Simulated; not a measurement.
**Cl_C (−1) in a 54-atom cell of SiC (F-43m)**

How does the lattice of SiC (F-43m) respond to Cl_C at charge −1, and which states lie at the filling edge? The model is a cell of 54 host atoms with 1 C taken out and 1 Cl put in.

Method: plane-wave PAW DFT, r2SCAN; relaxation and single points of a defect supercell at fixed charge in a uniform background.

## 1. Set-up

The cell holds 54 atoms: 27 Si, 26 C and 1 Cl. Its edges and angles: a = 9.242 Å, b = 9.242 Å, c = 9.242 Å, α = 60.0°, β = 60.0°, γ = 60.0°. It derives from SiC (space group F-43m). Nearest the centre at fractional (0.417, 0.417, 0.417): Cl28 at 0.00 Å, Si29 at 1.89 Å, Si33 at 1.89 Å, Si45 at 1.89 Å, Si27 at 1.89 Å, C46 at 3.08 Å, C34 at 3.08 Å, C16 at 3.08 Å. The cell carries charge −1.

Known beforehand: the electronic dielectric constant, 7.06, and the static one, 10.43, computed on the host (DFPT, PBEsol, on the r2SCAN cell), and a cell off the functional's own equilibrium shifts the ionic part.

The cell's shortest repeat is 9.2 Å.

## 2. Relaxing the atoms, r2SCAN

Random displacements of about 0.05 Å break the site symmetry at the start, so that the relaxation can reach a distorted minimum if there is one. Forces are taken on a 2×2×2 shifted mesh. The cell holds 1 electron more than the neutral one, with a uniform background that keeps it neutral on the whole.

Contents of qm1.relax/input.yaml:

```yaml
crystal:
  lattice:
    - [0.0, 6.53488873, 6.53488873]
    - [6.53488873, 0.0, 6.53488873]
    - [6.53488873, 6.53488873, 0.0]
  atoms:
    - { symbol: Si, position: [0.0, 0.0, 0.0] }
    - { symbol: C, position: [0.08333333, 0.08333333, 0.08333333] }
    - { symbol: Si, position: [0.0, 0.0, 0.33333333] }
    - { symbol: C, position: [0.08333333, 0.08333333, 0.41666667] }
    - { symbol: Si, position: [0.0, 0.0, 0.66666667] }
    - { symbol: C, position: [0.08333333, 0.08333333, 0.75] }
    - { symbol: Si, position: [0.0, 0.33333333, 0.0] }
    - { symbol: C, position: [0.08333333, 0.41666667, 0.08333333] }
    - { symbol: Si, position: [0.0, 0.33333333, 0.33333333] }
    - { symbol: C, position: [0.08333333, 0.41666667, 0.41666667] }
    - { symbol: Si, position: [0.0, 0.33333333, 0.66666667] }
    - { symbol: C, position: [0.08333333, 0.41666667, 0.75] }
    - { symbol: Si, position: [0.0, 0.66666667, 0.0] }
    - { symbol: C, position: [0.08333333, 0.75, 0.08333333] }
    - { symbol: Si, position: [0.0, 0.66666667, 0.33333333] }
    - { symbol: C, position: [0.08333333, 0.75, 0.41666667] }
    - { symbol: Si, position: [0.0, 0.66666667, 0.66666667] }
    - { symbol: C, position: [0.08333333, 0.75, 0.75] }
    - { symbol: Si, position: [0.33333333, 0.0, 0.0] }
    - { symbol: C, position: [0.41666667, 0.08333333, 0.08333333] }
    - { symbol: Si, position: [0.33333333, 0.0, 0.33333333] }
    - { symbol: C, position: [0.41666667, 0.08333333, 0.41666667] }
    - { symbol: Si, position: [0.33333333, 0.0, 0.66666667] }
    - { symbol: C, position: [0.41666667, 0.08333333, 0.75] }
    - { symbol: Si, position: [0.33333333, 0.33333333, 0.0] }
    - { symbol: C, position: [0.41666667, 0.41666667, 0.08333333] }
    - { symbol: Si, position: [0.33333333, 0.33333333, 0.33333333] }
    - { symbol: Cl, position: [0.41666667, 0.41666667, 0.41666667] }
    - { symbol: Si, position: [0.33333333, 0.33333333, 0.66666667] }
    - { symbol: C, position: [0.41666667, 0.41666667, 0.75] }
    - { symbol: Si, position: [0.33333333, 0.66666667, 0.0] }
    - { symbol: C, position: [0.41666667, 0.75, 0.08333333] }
    - { symbol: Si, position: [0.33333333, 0.66666667, 0.33333333] }
    - { symbol: C, position: [0.41666667, 0.75, 0.41666667] }
    - { symbol: Si, position: [0.33333333, 0.66666667, 0.66666667] }
    - { symbol: C, position: [0.41666667, 0.75, 0.75] }
    - { symbol: Si, position: [0.66666667, 0.0, 0.0] }
    - { symbol: C, position: [0.75, 0.08333333, 0.08333333] }
    - { symbol: Si, position: [0.66666667, 0.0, 0.33333333] }
    - { symbol: C, position: [0.75, 0.08333333, 0.41666667] }
    - { symbol: Si, position: [0.66666667, 0.0, 0.66666667] }
    - { symbol: C, position: [0.75, 0.08333333, 0.75] }
    - { symbol: Si, position: [0.66666667, 0.33333333, 0.0] }
    - { symbol: C, position: [0.75, 0.41666667, 0.08333333] }
    - { symbol: Si, position: [0.66666667, 0.33333333, 0.33333333] }
    - { symbol: C, position: [0.75, 0.41666667, 0.41666667] }
    - { symbol: Si, position: [0.66666667, 0.33333333, 0.66666667] }
    - { symbol: C, position: [0.75, 0.41666667, 0.75] }
    - { symbol: Si, position: [0.66666667, 0.66666667, 0.0] }
    - { symbol: C, position: [0.75, 0.75, 0.08333333] }
    - { symbol: Si, position: [0.66666667, 0.66666667, 0.33333333] }
    - { symbol: C, position: [0.75, 0.75, 0.41666667] }
    - { symbol: Si, position: [0.66666667, 0.66666667, 0.66666667] }
    - { symbol: C, position: [0.75, 0.75, 0.75] }
  host:
    repeats: [3, 3, 3]
    atoms:
      - { symbol: Si, position: [0.0, 0.0, 0.0] }
      - { symbol: C, position: [0.25, 0.25, 0.25] }
total_charge: -1
basis:
  ecutwfc: 500
  xc_grid: 2
hamiltonian:
  xc: r2scan
  pseudopotentials: { kind: paw, paw: { folder: soft_1 } }
kpoints:
  mp_grid: { grid: [2, 2, 2], shift: [0.5, 0.5, 0.5] }
scf:
  occupations: { method: fixed }
  max_iter: 100
output:
  forces: true
  charged_corrections:
    epsilon: 7.06
    static_epsilon: 10.43
    defect_position: [0.416667, 0.416667, 0.416667]
relax:
  f_tol: 0.02
  max_steps: 80
  random_displacement: { amplitude: 0.05, seed: 7174 }
checkpoint:
  write: "../qm1.relax.run"
  compress: false
  write_wavefunctions: true
  write_every: 100000
```

Started as:

```
$ dft run input.yaml --threads 4 --pin off --max-ram 7536MiB --backend cpu --events-out ev --progress --plain --runs-dir out
```

Numbers of over 12 decimals in the logs are rounded to 6 here.

Output:

```text
[... repeated set-up lines and file paths are left out, and long positions are rounded to six places ...]
Engine: dft, x86_64-unknown-linux-gnu
Pseudopotentials: kind: paw
Pseudopotential: Si, paw, valence charge 4, recommended cutoff 500 eV (meta_gga), soft_1/Si.paw
Pseudopotential: C, paw, valence charge 4, recommended cutoff 500 eV (meta_gga), soft_1/C.paw
Pseudopotential: Cl, paw, valence charge 7, recommended cutoff 500 eV (meta_gga), soft_1/Cl.paw
Functional definition: r2SCAN
  parameter k0 = 0.174
  parameter k1 = 0.065
  parameter a1 = 4.9479
  exchange = r2scan_x(k0 = k0, k1 = k1, a1 = a1)
  correlation = r2scan_c
Crystal: 54 atoms, lattice volume = 558.142 Å³
Basis set: ecut = 500 eV, 14163 PW (Γ), exchange–correlation on 144×144×144 points (8 copies of the dense FFT grid, shifted against one another)
Bands: 164, of which v1, the nominal top of the filled ones, is band 110 counted from 1 (109 counted from 0)
Symmetry: 1 space group operations
k-points: 4 of 8 (time reversal used)
Non-local potential: Si, projectors of the file, l = 0: 2, l = 1: 2, l = 2: 1
Non-local potential: C, projectors of the file, l = 0: 2, l = 1: 2, l = 2: 1
Non-local potential: Cl, projectors of the file, l = 0: 2, l = 1: 2, l = 2: 1
PAW form: soft (Blöchl's): semilocal exchange-correlation on the pseudo side does not see the compensation charge
PAW frozen core: Si, regenerated for the run's functional (the file was generated under x = pbe(κ = 0.804, μ = 0.219515), c = pbe(β = 0.066725))
PAW frozen core: C, regenerated for the run's functional (the file was generated under x = pbe(κ = 0.804, μ = 0.219515), c = pbe(β = 0.066725))
PAW frozen core: Cl, regenerated for the run's functional (the file was generated under x = pbe(κ = 0.804, μ = 0.219515), c = pbe(β = 0.066725))
PAW one-centre angular grid: Si, 302 points (default); XC on 160 Gauss nodes
PAW one-centre angular grid: C, 302 points (default); XC on 219 of its mesh's 2255 points in the sphere
PAW one-centre angular grid: Cl, 302 points (default); XC on 160 Gauss nodes
Initial density: superposition of atomic densities (chi_scale 0.1, normalization cell, long waves kept (reshape's long-wave potential 0.23 eV rms))
Initial wavefunctions: pseudopotential atomic-orbital guess
Functional: x = r2scan, c = r2scan; τ floored in thin density (d = 2e-4 eV/Å³)
SCF iter   1: F=—  HF=-24908.229122 eV  |F-HF|=—  |Δ(HF+E_count)|=         —  Δρ=1.34e-1  dr2=1.61e2  dr2_τ=1.39e1  ethr=3.10e-3  ⟨swp⟩=5.0  Hψ=2290  notcnv=0  defer=200
preconditioner: auto → Resta (q_TF=auto, 2.336 Å⁻¹)  ε∞=3.9  [insulator: Δε(μ)=0.030 eV  Ē_g=13.666 eV  n_scr=112 (ndim 8)  ℏωp=23.3 eV  f_vac=0.000  ε∞_Penn≈3.9]
SCF iter   2: F=—  HF=-24870.628506 eV  |F-HF|=—  |Δ(HF+E_count)|=    3.76e1  Δρ=4.88e-2  dr2=1.24e1  dr2_τ=1.73e0  ethr=3.10e-3  ⟨swp⟩=6.8  Hψ=1890  notcnv=0  defer=207
SCF iter   3: F=—  HF=-24870.855691 eV  |F-HF|=—  |Δ(HF+E_count)|=   2.27e-1  Δρ=2.09e-2  dr2=1.58e0  dr2_τ=3.93e-2  ethr=3.10e-3  ⟨swp⟩=3.0  Hψ=1006  notcnv=0  defer=207
SCF iter   4: F=—  HF=-24871.249671 eV  |F-HF|=—  |Δ(HF+E_count)|=   3.94e-1  Δρ=3.26e-3  dr2=1.01e-1  dr2_τ=5.42e-3  ethr=7.17e-4  ⟨swp⟩=3.5  Hψ=915  notcnv=0  defer=208
SCF iter   5: F=—  HF=-24871.249907 eV  |F-HF|=—  |Δ(HF+E_count)|=   2.36e-4  Δρ=8.15e-4  dr2=4.37e-3  dr2_τ=3.55e-4  ethr=4.57e-5  ⟨swp⟩=4.8  Hψ=743  notcnv=0  defer=208
SCF iter   6: F=—  HF=-24871.250566 eV  |F-HF|=—  |Δ(HF+E_count)|=   6.59e-4  Δρ=2.96e-4  dr2=9.89e-4  dr2_τ=1.04e-4  ethr=1.99e-6  ⟨swp⟩=4.5  Hψ=1128  notcnv=0  defer=208
SCF iter   7: F=—  HF=-24871.250469 eV  |F-HF|=—  |Δ(HF+E_count)|=   9.66e-5  Δρ=8.64e-5  dr2=5.23e-5  dr2_τ=2.36e-6  ethr=4.49e-7  ⟨swp⟩=3.0  Hψ=901  notcnv=0  defer=208
SCF iter   8: F=-24871.250474 eV  HF=-24871.250476 eV  |F-HF|=1.54e-6  |Δ(HF+E_count)|=   6.25e-6  Δρ=2.02e-5  dr2=3.31e-6  dr2_τ=2.52e-7  ethr=4.55e-9  ⟨swp⟩=7.8  Hψ=2324  notcnv=0
SCF 1 converged in 8 iterations: F = -24871.250474 eV  dr2 = 3.31e-6
  greatest PAW one-centre occupation: 0.922 electrons in one spin orbital (limit 2), on the Cl atom at site 27 (counted from 0), in its partial waves of l = 0
relax step   1: F+E_penalty+E_count = -24871.25047409 eV  Δ(F+E_penalty+E_count) = +0.000e0 eV  max|allowed force component| = 5.975e0 eV/Å  Δτ_max = 0.0000 Å  (8 SCF iters, dr2 threshold 1.00e-5 eV, accepted)
[... the SCF cycles and remarks between the steps are left out from here to the last step ...]
relax step   2: F+E_penalty+E_count = -24876.12450559 eV  Δ(F+E_penalty+E_count) = -4.874e0 eV  max|allowed force component| = 3.262e0 eV/Å  Δτ_max = 0.1848 Å  (7 SCF iters, dr2 threshold 1.00e-4 eV, accepted)
relax step   3: F+E_penalty+E_count = -24878.87676814 eV  Δ(F+E_penalty+E_count) = -2.752e0 eV  max|allowed force component| = 1.844e0 eV/Å  Δτ_max = 0.1956 Å  (7 SCF iters, dr2 threshold 1.00e-4 eV, accepted)
relax step   4: F+E_penalty+E_count = -24879.51705761 eV  Δ(F+E_penalty+E_count) = -6.403e-1 eV  max|allowed force component| = 7.370e-1 eV/Å  Δτ_max = 0.1893 Å  (6 SCF iters, dr2 threshold 1.00e-4 eV, accepted)
relax step   5: F+E_penalty+E_count = -24879.70109996 eV  Δ(F+E_penalty+E_count) = -1.840e-1 eV  max|allowed force component| = 6.123e-1 eV/Å  Δτ_max = 0.0744 Å  (5 SCF iters, dr2 threshold 8.67e-5 eV, accepted)
relax step   6: F+E_penalty+E_count = -24879.77739685 eV  Δ(F+E_penalty+E_count) = -7.630e-2 eV  max|allowed force component| = 9.266e-1 eV/Å  Δτ_max = 0.1953 Å  (6 SCF iters, dr2 threshold 5.99e-5 eV, accepted)
relax step   7: F+E_penalty+E_count = -24879.88275423 eV  Δ(F+E_penalty+E_count) = -1.054e-1 eV  max|allowed force component| = 3.247e-1 eV/Å  Δτ_max = 0.1377 Å  (5 SCF iters, dr2 threshold 1.00e-4 eV, accepted)
relax step   8: F+E_penalty+E_count = -24879.90856803 eV  Δ(F+E_penalty+E_count) = -2.581e-2 eV  max|allowed force component| = 8.068e-2 eV/Å  Δτ_max = 0.0366 Å  (5 SCF iters, dr2 threshold 1.30e-5 eV, accepted)
relax step   9: F+E_penalty+E_count = -24879.91055353 eV  Δ(F+E_penalty+E_count) = -1.986e-3 eV  max|allowed force component| = 3.449e-2 eV/Å  Δτ_max = 0.0114 Å  (5 SCF iters, dr2 threshold 4.07e-7 eV, accepted)
SCF iter   1: F=—  HF=-24879.911077 eV  |F-HF|=—  |Δ(HF+E_count)|=         —  Δρ=1.36e-4  dr2=1.28e-4  dr2_τ=6.89e-5  ethr=5.79e-7  ⟨swp⟩=5.0  Hψ=1320  notcnv=0  defer=208
SCF iter   2: F=—  HF=-24879.911086 eV  |F-HF|=—  |Δ(HF+E_count)|=   9.43e-6  Δρ=7.04e-5  dr2=2.83e-5  dr2_τ=4.26e-7  ethr=5.82e-8  ⟨swp⟩=2.0  Hψ=1128  notcnv=0  defer=203
SCF iter   3: F=—  HF=-24879.910853 eV  |F-HF|=—  |Δ(HF+E_count)|=   2.33e-4  Δρ=1.51e-5  dr2=1.13e-6  dr2_τ=9.91e-8  ethr=1.29e-8  ⟨swp⟩=2.0  Hψ=900  notcnv=0  defer=196
SCF iter   4: F=-24879.910853 eV  HF=-24879.910853 eV  |F-HF|=7.69e-9  |Δ(HF+E_count)|=   2.35e-7  Δρ=3.62e-6  dr2=7.03e-8  dr2_τ=4.84e-9  ethr=4.55e-11  ⟨swp⟩=4.0  Hψ=2409  notcnv=0
SCF 10 converged in 4 iterations: F = -24879.910853 eV  dr2 = 7.03e-8
relax step  10: F+E_penalty+E_count = -24879.91085322 eV  Δ(F+E_penalty+E_count) = -2.997e-4 eV  max|allowed force component| = 6.578e-3 eV/Å  Δτ_max = 0.0027 Å  (4 SCF iters, accepted)
NSCF: frozen V_eff on 4 k-points
the band table was solved once a step of the walk had ended and its energy, with any forces and stress, was formed, with the checks that follow a solve (3853 applications of the Hamiltonian). They found nothing against the state; [...]
iter 1 solved again at ethr=3.20e-11 eV; its pass at ethr=3.10e-3 eV (dr2=7.05e-8 eV) is discarded
SCF iter   1: F=—  HF=-24879.910853 eV  |F-HF|=—  |Δ(HF+E_count)|=         —  Δρ=3.62e-6  dr2=7.04e-8  dr2_τ=4.85e-9  ethr=3.20e-11  ⟨swp⟩=1.0  Hψ=1828  notcnv=0
SCF iter   2: F=-24879.910853 eV  HF=-24879.910853 eV  |F-HF|=8.58e-9  |Δ(HF+E_count)|=   1.30e-8  Δρ=2.19e-6  dr2=2.31e-8  dr2_τ=5.45e-10  ethr=3.20e-11  ⟨swp⟩=4.0  Hψ=1559  notcnv=0
SCF 11 converged in 2 iterations: F = -24879.910853 eV  dr2 = 2.31e-8
NSCF: frozen V_eff on 4 k-points
the band table was solved once a step of the walk had ended and its energy, with any forces and stress, was formed, with the checks that follow a solve (2476 applications of the Hamiltonian). They found nothing against the state; [...]
SCF converged after 2 iterations
Free energy (F): -24879.910853 eV
Harris-Foulkes:  -24879.910853 eV  (|F-HF|=8.58e-9)
Internal energy: -24879.910853 eV  (E = F + TS)
E sigma→0 (E₀):  -24879.910853 eV
Fermi energy:    11.819346 eV
--- Per-component energies (eV) ---
  E_band       = 721.948000
  E_kinetic    = 3721.484566
  E_local      = -2617.599856  (includes V_loc(G=0)·N_el)
  E_nonlocal   = 1203.238284
  E_hartree    = 892.382969
  E_xc         = -2814.983757
  E_vxc        = -3272.900170  (∫ρ·V_xc dr)
  E_paw        = -17305.730472  (= ΣΔE_a)
  E_vpaw       = -250.091928  (= ΣTr[D̂ρ^β])
  E_aug_tail   = 0.000408  (compensation charges beyond the density's cutoff)
  E_vtau       = 153.050373  (kinetic-family band-sum trace: ∫τ·v_τ [+ j·A + Jᵃ·Aᵃ] dr)
  E_ewald      = -7955.858775
  E_core_change = -2.844221  (= ΣΔE_core)
  E_smearing   = -0.000000  (= −TS)
  E_closure    = 0.000000  (closes the sum)
  E_deformation_potential = -18.252681  (in the stress; not in F)
  Σ components = -24879.910853   (vs F -24879.910853, Δ=0.00e0)
--- Forces (eV/Å), atoms counted from 1 ---
  atom   1  Si    -0.00128036    -0.00123051    -0.00060491
  atom   2  C     -0.00122434     0.00059621    -0.00096502
  [... 9 atoms left out ...]
  atom  12  C     -0.00223527     0.00312751     0.00220716
  [... 3 atoms left out ...]
  atom  16  C     -0.00285262     0.00239169    -0.00122407
  [... 10 atoms left out ...]
  atom  27  Si     0.00661696     0.00096196     0.00407648
  atom  28  Cl     0.00014891    -0.00034925     0.00083165
  atom  29  Si     0.00247258    -0.00064576     0.00205366
  atom  30  C     -0.00449186    -0.00464551     0.00030451
  [... 2 atoms left out ...]
  atom  33  Si     0.00004141     0.00051181    -0.00094406
  atom  34  C     -0.00203550    -0.00184549    -0.00158423
  [... 10 atoms left out ...]
  atom  45  Si     0.00295915     0.00228200     0.00202416
  atom  46  C     -0.00039557    -0.00505777    -0.00388796
  [... 8 atoms left out ...]
  max |Σ_I F_I| component: 8.85e-4 eV/Å
--- Charged-cell corrections in eV (Makov–Payne, q = -1.000 e, ε = 10.430) ---
  F (periodic)     = -24879.910853  (uncorrected; the corrections below are reported, never added to it)
  E_corr1          = +0.242156  (monopole, q²α_M/2εL)
  F Makov-Payne    = -24879.668697  (F + E_corr1; no measured alignment; for a localised charge, not one spread in a band: unchecked)
  no potential alignment in this run, which stands beside a crystal: run the host's input off dft write-host-input, and read the two finished runs by dft place-levels (neither reads a slab, a wire or a sheet, whose cell leaves a vacuum)
--- Band table (eV) ---
  k-point 0: bands = ["-9.1859", "-6.5013", "-5.5063", "-4.9340", [... 156 left out ...] "18.3441", "18.3517", "18.4237", "18.5046"]
  k-point 1: bands = ["-9.1819", "-6.2303", "-5.8254", "-5.4606", [... 156 left out ...] "18.1222", "18.1704", "18.3094", "18.3356"]
  [... further k-points left out ...]
--- Relaxed structure (10 steps of the walk, 10 accepted, 0 SCFs on fresh bases) ---
  F+E_penalty+E_count = -24879.91085322 eV   max|allowed force component| = 6.578e-3 eV/Å
  atoms:
    - { symbol: Si, position: [-0.000170, 0.000709, -0.001237] }
    - { symbol: C, position: [0.080435, 0.087244, 0.079365] }
    [... 9 atoms left out ...]
    - { symbol: C, position: [0.083160, 0.417111, 0.749348] }
    [... 3 atoms left out ...]
    - { symbol: C, position: [0.076570, 0.748769, 0.420361] }
    [... 10 atoms left out ...]
    - { symbol: Si, position: [0.303868, 0.302606, 0.302781] }
    - { symbol: Cl, position: [0.416508, 0.417965, 0.415430] }
    - { symbol: Si, position: [0.322569, 0.318798, 0.706756] }
    - { symbol: C, position: [0.417313, 0.416175, 0.752791] }
    [... 2 atoms left out ...]
    - { symbol: Si, position: [0.304999, 0.754276, 0.303914] }
    - { symbol: C, position: [0.420270, 0.750585, 0.419197] }
    [... 10 atoms left out ...]
    - { symbol: Si, position: [0.707840, 0.318808, 0.321477] }
    - { symbol: C, position: [0.753876, 0.416174, 0.416234] }
    [... 8 atoms left out ...]
```

Wall time 87 s (4 threads of Intel Xeon 6975P-C (Granite Rapids), shared host); peak memory 2.9 GiB; 5.5 min of CPU time.

Step by step:

| step | energy less that of the first step (eV) | largest force component (eV/Å) |
| --- | --- | --- |
| 1 | 0.0000 | 5.9754 |
| 2 | -4.8740 | 3.2618 |
| 3 | -7.6263 | 1.8441 |
| 4 | -8.2666 | 0.7370 |
| 5 | -8.4506 | 0.6123 |
| 6 | -8.5269 | 0.9266 |
| 7 | -8.6323 | 0.3247 |
| 8 | -8.6581 | 0.0807 |
| 9 | -8.6601 | 0.0345 |
| 10 | -8.6604 | 0.0066 |

The atoms that moved most (Å, from the sites as typed, ahead of the random displacement, the mean shift of all atoms taken out):

```
atom      dx      dy      dz  length
Si27  -0.397  -0.386  -0.397   0.681
Si33   0.384  -0.371   0.384   0.658
Si45  -0.169   0.198   0.171   0.311
Si29   0.171   0.198  -0.169   0.311
 Si9  -0.051   0.050   0.044   0.084
Si25   0.044   0.050  -0.051   0.084
Si19   0.042   0.045  -0.040   0.074
 Si3  -0.039   0.045   0.042   0.073
```

The largest force component ends at 0.0066 eV/Å, within the tolerance of 0.02 eV/Å. The energy fell by 8.66 eV, counted from the randomly displaced start.

Neighbours of Cl28 at the end:

```csv
atom,distance (Å)
Si29,2.198
Si45,2.198
Si33,2.538
Si27,2.571
C44,3.083
C12,3.083
C32,3.100
C16,3.100
C10,3.107
C26,3.107
C34,3.109
C30,3.113
C46,3.113
C22,3.113
C40,3.116
C24,3.116
```

Among the bonds that opened: Si27–Cl28 1.89 to 2.57 Å.

Among the atoms that came to bonding distance: Si33–Si3 2.51 Å (from 3.08); Si33–Si19 2.51 Å (from 3.08); Si33–Si21 2.57 Å (from 3.08).

[end of part 1 of 2]

[Logs are printed without paths, hosts, clocks, repeated set-up lines and the standing remarks that a program may print on its own settings, such as how far it seeks lower states.]

[Hosts, paths, dates, database ids (printed as entryN), source tags and the programs' standing remarks are cut or masked in the printed files.]

[A defect's name tells the site on which it was built; relaxed atoms can leave that site.]

[For some hosts the program warned that the k-mesh of the response run may be too coarse for force constants and the static dielectric constant; such warnings are not shown here.]
